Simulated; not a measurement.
# CaSn (Cmcm): relaxation for a chemical potential

Wanted: CaSn (Cmcm) at rest, in the settings of the defect cells.

Method: plane-wave PAW DFT, PBEsol; relaxation of a reference phase for chemical potentials; PAW set soft_1.

Experimental background.

For CaSn, base-centered orthorhombic Cmcm (melt-grown single crystal), “Evidence of topological edge states in a superconducting nonsymmorphic nodal-line semimetal” (2021, arxiv:2105.03285) gives, by single-crystal X-ray diffraction: lattice constant a (in-plane a, conventional cell) 4.81 Å [Stated in the structure description; XRD origin comes from the methods section …]; lattice constant b (out-of-plane b (stacking direction), conventional cell) 11.54 Å [Stated in the structure description; XRD origin comes from the methods section …]; lattice constant c (in-plane c, conventional cell) 4.35 Å [Stated in the structure description; XRD origin comes from the methods section …].

## Step 1: The starting structure

It takes space group Cmcm (No. 63, orthorhombic). Conventional cell: a = 4.828 Å, b = 11.507 Å, c = 4.383 Å, α = 90.00°, β = 90.00°, γ = 90.00°. Nearest to Ca lie 7 Sn at 3.25 to 3.48 Å. Nearest to Sn lie 2 Sn at 2.93 Å and 7 Ca at 3.25 to 3.48 Å. Farther neighbours are not listed.

## Step 2: Reference phase

Cell and atoms are relaxed together, until forces and stress fall under their thresholds.

Contents of pbesol/input.yaml:

```yaml
crystal:
  lattice:
    - [2.4137587, -5.7536517, 0.0]
    - [2.4137587, 5.7536517, 0.0]
    - [0.0, 0.0, 4.3832096]
  atoms:
    - { symbol: Ca, position: [0.1333139, 0.8666861, 0.75] }
    - { symbol: Ca, position: [0.8666861, 0.1333139, 0.25] }
    - { symbol: Sn, position: [0.4156536, 0.5843464, 0.75] }
    - { symbol: Sn, position: [0.5843464, 0.4156536, 0.25] }
basis:
  ecutwfc: 420
  xc_grid: 2
hamiltonian:
  xc: pbesol
  pseudopotentials: { kind: paw, paw: { folder: soft_1 }, xc_functional: pbe }
kpoints:
  mp_grid: { grid: [9, 9, 9] }
scf:
  occupations: { method: fermi_dirac, width: 0.05 }
  max_iter: 150
output:
  forces: true
  stress: true
relax:
  f_tol: 0.01
  max_steps: 60
  cell: {}
checkpoint:
  write: "../pbesol.run"
  compress: false
  write_wavefunctions: false
  write_every: 100000
```

Started as:

```sh
> dft run input.yaml --threads 4 --pin off --max-ram 6594MiB --backend cpu --events-out ev --progress --plain --runs-dir out
```

Numbers of over 12 decimals in the logs are rounded to 6 here.

Log:

```text
[... repeated set-up lines and file paths are left out, and long positions are rounded to six places ...]
Engine: dft, aarch64-unknown-linux-gnu
Pseudopotentials: kind: paw
Pseudopotential: Ca, paw, valence charge 10, recommended cutoff 420 eV (normal), soft_1/Ca.paw
Pseudopotential: Sn, paw, valence charge 14, recommended cutoff 420 eV (normal), soft_1/Sn.paw
Functional definition: PBEsol
  exchange = pbesol_x
  correlation = pbesol_c
Crystal: 4 atoms, lattice volume = 121.747 Å³
Basis set: ecut = 420 eV, 2373 PW (Γ), exchange–correlation on 90×90×60 points (8 copies of the dense FFT grid, shifted against one another)
Bands: 29, of which v1, the nominal top of the filled ones, is band 24 counted from 1 (23 counted from 0)
Symmetry: 8 space group operations
Space group: Cmcm (ITA 63), of the structure as read, at distance tolerance 5.0e-5 Å
k-points: 125 of 729
Non-local potential: Ca, projectors of the file, l = 0: 3, l = 1: 2, l = 2: 2
Non-local potential: Sn, projectors of the file, l = 0: 2, l = 1: 2, l = 2: 2, l = 3: 1
PAW form: soft (Blöchl's): semilocal exchange-correlation on the pseudo side does not see the compensation charge
PAW frozen core: Ca, regenerated for the run's functional, and the local potential with it (the file was generated under x = pbe(κ = 0.804, μ = 0.219515), c = pbe(β = 0.066725))
PAW frozen core: Sn, regenerated for the run's functional, and the local potential with it (the file was generated under x = pbe(κ = 0.804, μ = 0.219515), c = pbe(β = 0.066725))
PAW one-centre angular grid: Ca, 110 points (default); XC on 64 Gauss nodes
PAW one-centre angular grid: Sn, 590 points (default); XC on 64 Gauss nodes
Initial density: superposition of atomic densities (chi_scale 0.1, normalization cell, long waves kept (reshape's long-wave potential 0.01 eV rms))
Initial wavefunctions: pseudopotential atomic-orbital guess
Functional: x = pbesol(κ = 0.804, μ = 0.123457), c = pbesol(β = 0.046)
SCF iter   1: F=—  HF=-15491.614956 eV  |F-HF|=—  |Δ(HF+E_count)|=         —  Δρ=4.26e-2  dr2=4.93e0  ethr=3.10e-3  ⟨swp⟩=10.1  Hψ=20849  notcnv=0
preconditioner: auto → Kerker (q_TF=auto, 2.336 Å⁻¹)  [metal: Δε(μ)=0.005 eV  Ē_g=14.144 eV  σ=0.050 eV  W_gap=0.02  n_scr=26 (ndim 8)  ℏωp=19.0 eV  f_vac=0.000  D(μ)=3.03/eV (n_scr^D=24)]
SCF iter   2: F=—  HF=-15490.303409 eV  |F-HF|=—  |Δ(HF+E_count)|=    1.31e0  Δρ=2.03e-2  dr2=1.19e0  ethr=3.10e-3  ⟨swp⟩=4.1  Hψ=8217  notcnv=0
SCF iter   3: F=—  HF=-15489.957536 eV  |F-HF|=—  |Δ(HF+E_count)|=   3.46e-1  Δρ=6.25e-3  dr2=9.99e-2  ethr=2.47e-3  ⟨swp⟩=4.5  Hψ=6576  notcnv=0
SCF iter   4: F=—  HF=-15489.933919 eV  |F-HF|=—  |Δ(HF+E_count)|=   2.36e-2  Δρ=1.51e-3  dr2=6.68e-3  ethr=2.08e-4  ⟨swp⟩=4.7  Hψ=7679  notcnv=0  defer=2
SCF iter   5: F=—  HF=-15489.933154 eV  |F-HF|=—  |Δ(HF+E_count)|=   7.66e-4  Δρ=4.83e-4  dr2=7.98e-4  ethr=1.39e-5  ⟨swp⟩=2.2  Hψ=4768  notcnv=0
SCF iter   6: F=—  HF=-15489.933025 eV  |F-HF|=—  |Δ(HF+E_count)|=   1.28e-4  Δρ=1.40e-4  dr2=3.96e-5  ethr=1.66e-6  ⟨swp⟩=2.9  Hψ=5829  notcnv=0
SCF iter   7: F=—  HF=-15489.933031 eV  |F-HF|=—  |Δ(HF+E_count)|=   5.98e-6  Δρ=4.67e-5  dr2=4.76e-6  ethr=8.24e-8  ⟨swp⟩=2.1  Hψ=6345  notcnv=0
SCF iter   8: F=—  HF=-15489.933031 eV  |F-HF|=—  |Δ(HF+E_count)|=   3.72e-7  Δρ=1.35e-5  dr2=3.68e-7  ethr=9.91e-9  ⟨swp⟩=2.7  Hψ=6635  notcnv=0
SCF iter   9: F=-15489.933031 eV  HF=-15489.933031 eV  |F-HF|=1.59e-8  |Δ(HF+E_count)|=   2.52e-8  Δρ=3.73e-6  dr2=3.14e-8  ethr=2.08e-10  ⟨swp⟩=5.1  Hψ=13613  notcnv=0
SCF 1 converged in 9 iterations: F = -15489.933031 eV  dr2 = 3.14e-8
  greatest PAW one-centre occupation: 0.995 electrons in one spin orbital (limit 2), on the Ca atom at site 1 (counted from 0), in its partial waves of l = 0
relax step   1: F+E_penalty+E_count = -15489.93303070 eV  Δ(F+E_penalty+E_count) = +0.000e0 eV  max|allowed force component| = 4.015e-2 eV/Å  Δτ_max = 0.0000 Å  P = -1.370 GPa  Ω = 121.747 Å³  (9 SCF iters, dr2 threshold 1.00e-7 eV, accepted)
[... the SCF cycles and remarks between the steps are left out from here to the last step ...]
relax step   2: F+E_penalty+E_count = -15489.95442929 eV  Δ(F+E_penalty+E_count) = -2.140e-2 eV  max|allowed force component| = 3.918e-2 eV/Å  Δτ_max = 0.0199 Å  P = +0.121 GPa  Ω = 116.928 Å³  energy of the carried Pulay correction = +1.276e-4 eV  (6 SCF iters, dr2 threshold 4.00e-7 eV, accepted)
relax step   3: F+E_penalty+E_count = -15489.95515283 eV  Δ(F+E_penalty+E_count) = -7.235e-4 eV  max|allowed force component| = 6.434e-3 eV/Å  Δτ_max = 0.0077 Å  P = -0.002 GPa  Ω = 117.355 Å³  energy of the carried Pulay correction = +1.161e-4 eV  (6 SCF iters, dr2 threshold 1.12e-7 eV, accepted)
Initial wavefunctions: pseudopotential atomic-orbital guess (no wavefunctions were taken with the density)
iter 1 solved again at ethr=1.63e-7 eV; its pass at ethr=3.10e-3 eV (dr2=7.81e-5 eV) is discarded
SCF iter   1: F=—  HF=-15489.955040 eV  |F-HF|=—  |Δ(HF+E_count)|=         —  Δρ=1.83e-5  dr2=1.14e-7  ethr=1.63e-7  ⟨swp⟩=4.6  Hψ=31338  notcnv=0
SCF iter   2: F=—  HF=-15489.955044 eV  |F-HF|=—  |Δ(HF+E_count)|=   3.52e-6  Δρ=9.41e-6  dr2=3.26e-8  ethr=2.37e-10  ⟨swp⟩=2.2  Hψ=6470  notcnv=0
SCF iter   3: F=—  HF=-15489.955044 eV  |F-HF|=—  |Δ(HF+E_count)|=   8.00e-9  Δρ=1.66e-6  dr2=2.71e-9  ethr=6.79e-11  ⟨swp⟩=2.0  Hψ=5467  notcnv=0
SCF iter   4: F=—  HF=-15489.955044 eV  |F-HF|=—  |Δ(HF+E_count)|=  2.76e-10  Δρ=4.32e-7  dr2=5.24e-10  ethr=5.65e-12  ⟨swp⟩=3.0  Hψ=5808  notcnv=0
SCF iter   5: F=—  HF=-15489.955044 eV  |F-HF|=—  |Δ(HF+E_count)|=  3.27e-11  Δρ=1.28e-7  dr2=6.10e-11  ethr=1.09e-12  ⟨swp⟩=2.0  Hψ=3922  notcnv=0
SCF iter   6: F=-15489.955044 eV  HF=-15489.955044 eV  |F-HF|=7.28e-12  |Δ(HF+E_count)|=  1.82e-12  Δρ=4.22e-8  dr2=3.44e-12  ethr=1.00e-12  ⟨swp⟩=5.0  Hψ=11474  notcnv=0
SCF 4 converged in 6 iterations: F = -15489.955044 eV  dr2 = 3.44e-12
relax step   4: F+E_penalty+E_count = -15489.95504356 eV  Δ(F+E_penalty+E_count) = +1.093e-4 eV  max|allowed force component| = 6.459e-3 eV/Å  Δτ_max = 0.0000 Å  P = -0.002 GPa  Ω = 117.355 Å³  stress off target by 4.13e-2 GPa  SCF on the basis re-selected at this cell (its energy is not comparable with the rows above)  (6 SCF iters)
basis re-selected at this cell: Δ(F+E_penalty+E_count) = +1.093e-4 eV, ΔP = -0.000 GPa vs the last step (what re-selecting the basis moved, of the pressure what is left beyond the Pulay correction that the steps carried, after the strain that the cell walked [...]
SCF converged after 6 iterations
Free energy (F): -15489.955044 eV
Harris-Foulkes:  -15489.955044 eV  (|F-HF|=7.28e-12)
Internal energy: -15489.937818 eV  (E = F + TS)
E sigma→0 (E₀):  -15489.946431 eV
Entropy (-TS):   -0.017226 eV (-4.306 meV/atom)
Fermi energy:    8.690937 eV
--- Per-component energies (eV) ---
  E_band       = -481.477507
  E_kinetic    = 846.942213
  E_local      = -3888.592117  (includes V_loc(G=0)·N_el)
  E_nonlocal   = 475.718002
  E_hartree    = 1677.847007
  E_xc         = -503.485092
  E_vxc        = -478.078072  (∫ρ·V_xc dr)
  E_paw        = -10279.636080  (= ΣΔE_a)
  E_vpaw       = -793.162064  (= ΣTr[D̂ρ^β])
  E_aug_tail   = 0.000577  (compensation charges beyond the density's cutoff)
  E_ewald      = -3819.539597
  E_core_change = 0.807268  (= ΣΔE_core)
  E_smearing   = -0.017226  (= −TS)
  E_closure    = 0.000000  (closes the sum)
  Σ components = -15489.955044   (vs F -15489.955044, Δ=0.00e0)
--- Forces (eV/Å), atoms counted from 1 ---
  atom   1  Ca     0.00000000     0.00190592     0.00000000
  atom   2  Ca     0.00000000    -0.00190592     0.00000000
  atom   3  Sn     0.00000000     0.00645876     0.00000000
  atom   4  Sn     0.00000000    -0.00645876     0.00000000
  max |Σ_I F_I| component: 8.67e-19 eV/Å
--- Stress (GPa, compression-positive) ---
       -0.041318       0.000000       0.000000
        0.000000       0.022452       0.000000
        0.000000       0.000000       0.012763
  P = ⅓ Tr σ = -0.0020 GPa (-0.020 kbar)
--- Relaxed structure (3 steps of the walk, 3 accepted, 1 SCFs on fresh bases) ---
  F+E_penalty+E_count = -15489.95504356 eV   max|allowed force component| = 6.459e-3 eV/Å   (the final SCF, on the basis selected at the relaxed cell)
  cell:  # Å, volume = 117.3550 Å³
    - [2.368647, -5.722654, 0.0]
    - [2.368647, 5.722654, 0.0]
    - [0.0, 0.0, 4.328862]
  atoms:
    - { symbol: Ca, position: [0.134374, 0.865626, 0.750000] }
    - { symbol: Ca, position: [0.865626, 0.134374, 0.25] }
    - { symbol: Sn, position: [0.414998, 0.585002, 0.750000] }
    - { symbol: Sn, position: [0.585002, 0.414998, 0.25] }
```

Run time: 22 s. Hardware: 4 threads of Arm Neoverse V2, shared host; peak memory 0.64 GiB; 82 s of CPU time.

The steps of the relaxation:

```
step  energy less that of the first step (eV)  largest force component (eV/Å)  pressure (GPa)  volume (Å³)
   1                                   0.0000                          0.0402           -1.37       121.75
   2                                  -0.0214                          0.0392            0.12       116.93
   3                                  -0.0221                          0.0064            0.00       117.35
  4*                                  -0.0220                          0.0065            0.00       117.35
```

Relaxation steps marked * repeat the geometry before them on a plane-wave basis chosen anew for their cell, so energy and pressure can jump there.

The run keeps the 8 symmetry operations that it works with, so distortions that break them were not tested.

```
conventional cell, symmetrised  before   after  change
                         a (Å)   4.828   4.737  -1.9 %
                         b (Å)  11.507  11.445  -0.5 %
                         c (Å)   4.383   4.329  -1.2 %
              volume (Å³/atom)   30.44   29.34  -3.6 %
```

The atoms that moved most (Å, as changes of fractional coordinates times the final cell):

```
atom     dx      dy     dz  length
 Ca1  0.000  -0.012  0.000   0.012
 Ca2  0.000   0.012  0.000   0.012
 Sn3  0.000   0.007  0.000   0.007
 Sn4  0.000  -0.007  0.000   0.007
```

Final coordinates:

```
Ca Sn
1.0
     2.36865   -5.72265    0.00000
     2.36865    5.72265    0.00000
     0.00000    0.00000    4.32886
Ca Sn
2 2
Cartesian
  2.3686 4.1847 3.2466
  2.3686 -4.1847 1.0822
  2.3686 0.9729 3.2466
  2.3686 -0.9729 1.0822
```

This step gave:

* energy per atom on the program's zero: -3872.4866 eV

The relaxation ends with a largest force component of 0.0065 eV/Å and a pressure of 0.00 GPa.

## Step 3: Summary of results

```json
{
  "formation energy from Ca (fcc) and Sn (alpha-Sn (diamond))": "-0.710 eV/atom",
  "volume per atom, start and end": "30.44 and 29.34 Å³",
  "cell vectors at the end, lengths": "6.193, 6.193, 4.329 Å"
}
```

What this shows: The cell shrank by 3.6 % in volume. First to last step the energy falls by 0.022 eV, across changes of basis; the largest move, 0.012 Å, is that of Ca1 and 1 other atom alike. The energy per atom is on the program's own zero and has a meaning only in differences between runs alike.

Comparison with the measured values:

```
              quantity  measured           PBEsol
lattice constant a (Å)      4.81   4.737 (-1.5 %)
lattice constant b (Å)     11.54  11.445 (-0.8 %)
lattice constant c (Å)      4.35   4.329 (-0.5 %)
```

Measured values from arxiv:2105.03285 (2021).

How well it matches: The lattice constant a is off by -1.5 %: a clear miss. The lattice constant b is off by -0.8 %: fair agreement. The lattice constant c is off by -0.5 %: good agreement. The grades are ours: good and fair within 0.7 and 1.5 % for the lattice constant a, 0.7 and 1.5 % for the lattice constant b and 0.8 and 2 % for the lattice constant c. For lattice constants the calculation has a static lattice, without zero-point motion or thermal expansion.

[Logs are printed without paths, hosts, clocks, repeated set-up lines and the standing remarks that a program may print on its own settings, such as how far it seeks lower states.]

[Elemental Th, Pa, Ac and Ra were run at their measured lattice, without relaxation.]

[Hosts, paths, dates, database ids (printed as entryN), source tags and the programs' standing remarks are cut or masked in the printed files.]
